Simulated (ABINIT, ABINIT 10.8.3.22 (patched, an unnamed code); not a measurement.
# KMgF3 (Pm-3m): G0W0 on several meshes in ABINIT

How does the mesh move the gap of KMgF3 (Pm-3m)?

Method: PBE and many-body steps on it, plane waves, in ABINIT 10.8.3.22 (patched build).

This is a report of a sequence of runs, with most program output left out.

## (1) Set-up

The structure is cubic, space group Pm-3m (No. 221). The conventional cell has a = 3.986 Å, b = 3.986 Å, c = 3.986 Å, α = 90.00°, β = 90.00°, γ = 90.00°. K has 12 F at 2.82 Å nearest. Nearest to Mg lie 6 F at 1.99 Å. F has 2 Mg at 1.99 Å and 4 K at 2.82 Å nearest. Farther neighbours and most contacts between anions are not listed.

The cell and positions come from the Crystallography Open Database and are kept as given unless a step says otherwise.

## (2) Empty states on the mesh, 2×2×2 mesh, 134 bands

This step: ABINIT 10.8.3.22 (patched build); DFT, PBE, plane waves, norm-conserving pseudopotentials.

The sums over transitions need many empty states on a uniform mesh; this step solves for them.

The input, run.abi:

```
acell 3*1.0 Angstrom
rprim 
  3.985900000000 0.000000000000 0.000000000000
  0.000000000000 3.985900000000 0.000000000000
  0.000000000000 0.000000000000 3.985900000000
ntypat 3
znucl 19 12 9
natom 5
typat 1 2 3 3 3
xred 
  0.500000000000 0.500000000000 0.500000000000
  0.000000000000 0.000000000000 0.000000000000
  0.500000000000 0.000000000000 0.000000000000
  0.000000000000 0.500000000000 0.000000000000
  0.000000000000 0.000000000000 0.500000000000
pp_dirpath "pseudos"
pseudos "K.upf, Mg.upf, F.upf"
ecut 38
ngkpt 2 2 2
nshiftk 1
shiftk 0 0 0
kptopt 1
chksymbreak 0
iscf -2
irdden 1
istwfk *1
nband 134
nbdbuf 12
tolwfr 1e-09
nstep 60
prtvol 0
indata_prefix "in"
outdata_prefix "out"
tmpdata_prefix "tmp"
```

Launch:

```
abinit run.abi > log
```

Run time: 67 s. Hardware: 1 MPI rank of Arm Neoverse V2, shared host; peak memory 0.11 GiB.

Numbers from this step:

| Item | Value |
| --- | --- |
| gap | 7.354 eV |
| k of the valence top | 0.5, 0.5, 0.5 |
| k of the conduction bottom | 0, 0, 0 |
| least direct gap | 7.679 eV |
| k points computed | 4 |
| lowest point of the top converged band, above the valence top | 75.4994 eV |

On this mesh the gap is 7.354 eV.

The density comes from a self-consistent run that is not shown.

## (3) Screening, 2×2×2 mesh, 61 bands, screening to 114.3 eV

The RPA dielectric matrix is built and inverted for each q.

This step: RPA screening on PBE, plane waves, norm-conserving pseudopotentials.

Changes to run.abi since step 2:

```diff
@@ -23,10 +23,11 @@
 chksymbreak 0
-iscf -2
-irdden 1
 istwfk *1
-nband 134
-nbdbuf 12
-tolwfr 1e-09
-nstep 60
-prtvol 0
+occopt 1
+irdwfk 1
+optdriver 3
+nband 61
+ecuteps 4.2
+inclvkb 2
+awtr 1
+symchi 1
 indata_prefix "in"
```

Launch:

```
abinit run.abi > log
```

Wall time 14 s (1 MPI rank); peak memory 0.21 GiB.

This step gave:

| Property | Result |
| --- | --- |
| ε∞ with local fields, on this mesh, along the program's q direction | 2.015 |
| the same without local fields | 2.149 |
| plasma frequency | 29.51 eV |
| plane waves in the screening matrix | 179 |

Local fields lower ε∞ by 6 %. On a Γ-centred mesh this coarse the value itself is usually too large, while a short band sum pulls it down.

## (4) 2×2×2

The self-energy is evaluated for the states that the input lists, and the levels follow from it, in one-shot runs by the linearised quasiparticle equation.

This step: G0W0 on PBE, plane waves, norm-conserving pseudopotentials.

Changes to run.abi since step 3:

```diff
@@ -26,8 +26,17 @@
 irdwfk 1
-optdriver 3
+optdriver 4
 nband 61
+gwcalctyp 0
+ecutsigx 38
+symsigma 1
+nkptgw 2
+kptgw 
+  0.5000000000 0.5000000000 0.5000000000
+  0.0000000000 0.0000000000 0.0000000000
+bdgw 
+  18 23
+  18 23
 ecuteps 4.2
-inclvkb 2
-awtr 1
-symchi 1
+irdscr 1
+ppmodel 1
 indata_prefix "in"
```

Launch:

```
abinit run.abi > log
```

Wall time 7.1 s (1 MPI rank); peak memory 0.26 GiB.

Numbers from this step:

```yaml
g0w0_gap_on_the_points_computed: 11.13 eV
starting_gap_on_the_mesh: 7.354 eV
k_of_the_valence_top: 0.5, 0.5, 0.5
k_of_the_conduction_bottom: 0, 0, 0
z_at_the_valence_top: 0.829
z_at_the_conduction_bottom: 0.899
least_direct_g0w0_gap_on_the_computed_points: 11.50 eV
```

The gap on the mesh goes from 7.35 eV to 11.13 eV, a correction of +3.78 eV.

## (5) Empty states on the mesh, 4×4×4 mesh, 67 bands

This step: DFT, PBE, plane waves, norm-conserving pseudopotentials.

Changes to run.abi since step 4:

```diff
@@ -18,3 +18,3 @@
 ecut 38
-ngkpt 2 2 2
+ngkpt 4 4 4
 nshiftk 1
@@ -23,20 +23,10 @@
 chksymbreak 0
+iscf -2
+irdden 1
 istwfk *1
-occopt 1
-irdwfk 1
-optdriver 4
-nband 61
-gwcalctyp 0
-ecutsigx 38
-symsigma 1
-nkptgw 2
-kptgw 
-  0.5000000000 0.5000000000 0.5000000000
-  0.0000000000 0.0000000000 0.0000000000
-bdgw 
-  18 23
-  18 23
-ecuteps 4.2
-irdscr 1
-ppmodel 1
+nband 67
+nbdbuf 6
+tolwfr 1e-09
+nstep 60
+prtvol 0
 indata_prefix "in"
```

Launch:

```
abinit run.abi > log
```

Run time: 57 s. Hardware: 1 MPI rank; peak memory 0.12 GiB.

Numbers from this step:

| Item | Value |
| --- | --- |
| gap | 7.354 eV |
| k of the valence top | 0.5, 0.5, 0.5 |
| k of the conduction bottom | 0, 0, 0 |
| least direct gap | 7.679 eV |
| k points computed | 10 |
| lowest point of the top converged band, above the valence top | 40.57 eV |

On this mesh the gap is 7.354 eV.

## (6) Screening, 4×4×4 mesh, 61 bands, screening to 114.3 eV

This step: RPA screening on PBE, plane waves, norm-conserving pseudopotentials.

Changes to run.abi since step 5:

```diff
@@ -23,10 +23,11 @@
 chksymbreak 0
-iscf -2
-irdden 1
 istwfk *1
-nband 67
-nbdbuf 6
-tolwfr 1e-09
-nstep 60
-prtvol 0
+occopt 1
+irdwfk 1
+optdriver 3
+nband 61
+ecuteps 4.2
+inclvkb 2
+awtr 1
+symchi 1
 indata_prefix "in"
```

Launch:

```
abinit run.abi > log
```

The job ended after 78 s (1 MPI rank; peak memory 0.41 GiB).

Numbers from this step:

```
ε∞ with local fields, on this mesh, along the program's q direction : 1.978
the same without local fields                                       : 2.111
plasma frequency                                                    : 29.51 eV
plane waves in the screening matrix                                 : 179
```

## (7) 4×4×4

This step: G0W0 on PBE, plane waves, norm-conserving pseudopotentials.

Changes to run.abi since step 6:

```diff
@@ -26,8 +26,17 @@
 irdwfk 1
-optdriver 3
+optdriver 4
 nband 61
+gwcalctyp 0
+ecutsigx 38
+symsigma 1
+nkptgw 2
+kptgw 
+  0.5000000000 0.5000000000 0.5000000000
+  0.0000000000 0.0000000000 0.0000000000
+bdgw 
+  18 23
+  18 23
 ecuteps 4.2
-inclvkb 2
-awtr 1
-symchi 1
+irdscr 1
+ppmodel 1
 indata_prefix "in"
```

Launch:

```
abinit run.abi > log
```

Elapsed: 14 s, on 1 MPI rank; peak memory 0.48 GiB.

Numbers from this step:

| Item | Value |
| --- | --- |
| G0W0 gap on the points computed | 11.28 eV |
| starting gap on the mesh | 7.354 eV |
| k of the valence top | 0.5, 0.5, 0.5 |
| k of the conduction bottom | 0, 0, 0 |
| Z at the valence top | 0.827 |
| Z at the conduction bottom | 0.899 |
| least direct G0W0 gap on the computed points | 11.63 eV |

Against G0W0 in ABINIT (2×2×2 mesh, 61 bands, screening to 114.3 eV, Godby-Needs plasmon pole), the gap moves by +0.145 eV.

## (8) The runs together

Times are wall times on 1 MPI rank of Arm Neoverse V2, shared host, good to a factor of about two. A run's time includes the screening step that it read.

```csv
run,mesh,bands,screening cutoff (eV),DFT gap (eV),gap on the mesh (eV),direct (eV),ε∞ used,time
2×2×2,2×2×2,61,114.3,7.354,11.131,11.495,2.01,21 s
4×4×4,4×4×4,61,114.3,7.354,11.276,11.631,1.98,93 s
```

## (9) What came out

- 2×2×2: 11.131 eV
- 4×4×4: 11.276 eV
- known limits: not at the basis limit; coarse k mesh

4×4×4: +0.145 eV against 2×2×2. Bands and cutoff are finite, so the gap is not at the basis limit. The miss can reach some tenths of an eV and take either sign; the mesh is an error of its own. In the G0W0 runs levels were corrected at 2 k points alone, so a gap called «on the mesh» is the least over those, and an edge elsewhere would be missed. The 2×2×2 mesh is coarse for this cell, which bears on the long-range parts of exchange and screening. This is the ideal cubic cell; many perovskites, halides above all, are cubic only on average, and local tilts or off-centring can widen the gap.

[Paths, hosts, dates, memory and timing lines, banners, echoed tables and standing remarks are left out of the program output.]

[Logs are printed without paths, hosts, clocks, repeated set-up lines and the standing remarks that a program may print on its own settings, such as how far it seeks lower states.]

[Runs of the session that timed out or met a known fault of the program may be left out.]

[Hosts, paths, dates, database ids (printed as entryN), source tags and the programs' standing remarks are cut or masked in the printed files.]

[G0W0 gaps are taken among the corrected bands and points alone; a level outside them can change the order at an edge.]

[Where the unnamed code stands beside ABINIT at settings called matched, ABINIT's density can come from a denser mesh and the files from another edition; pairs whose starting gaps differed by over 0.03 eV were left out, so agreement reads better than it is.]
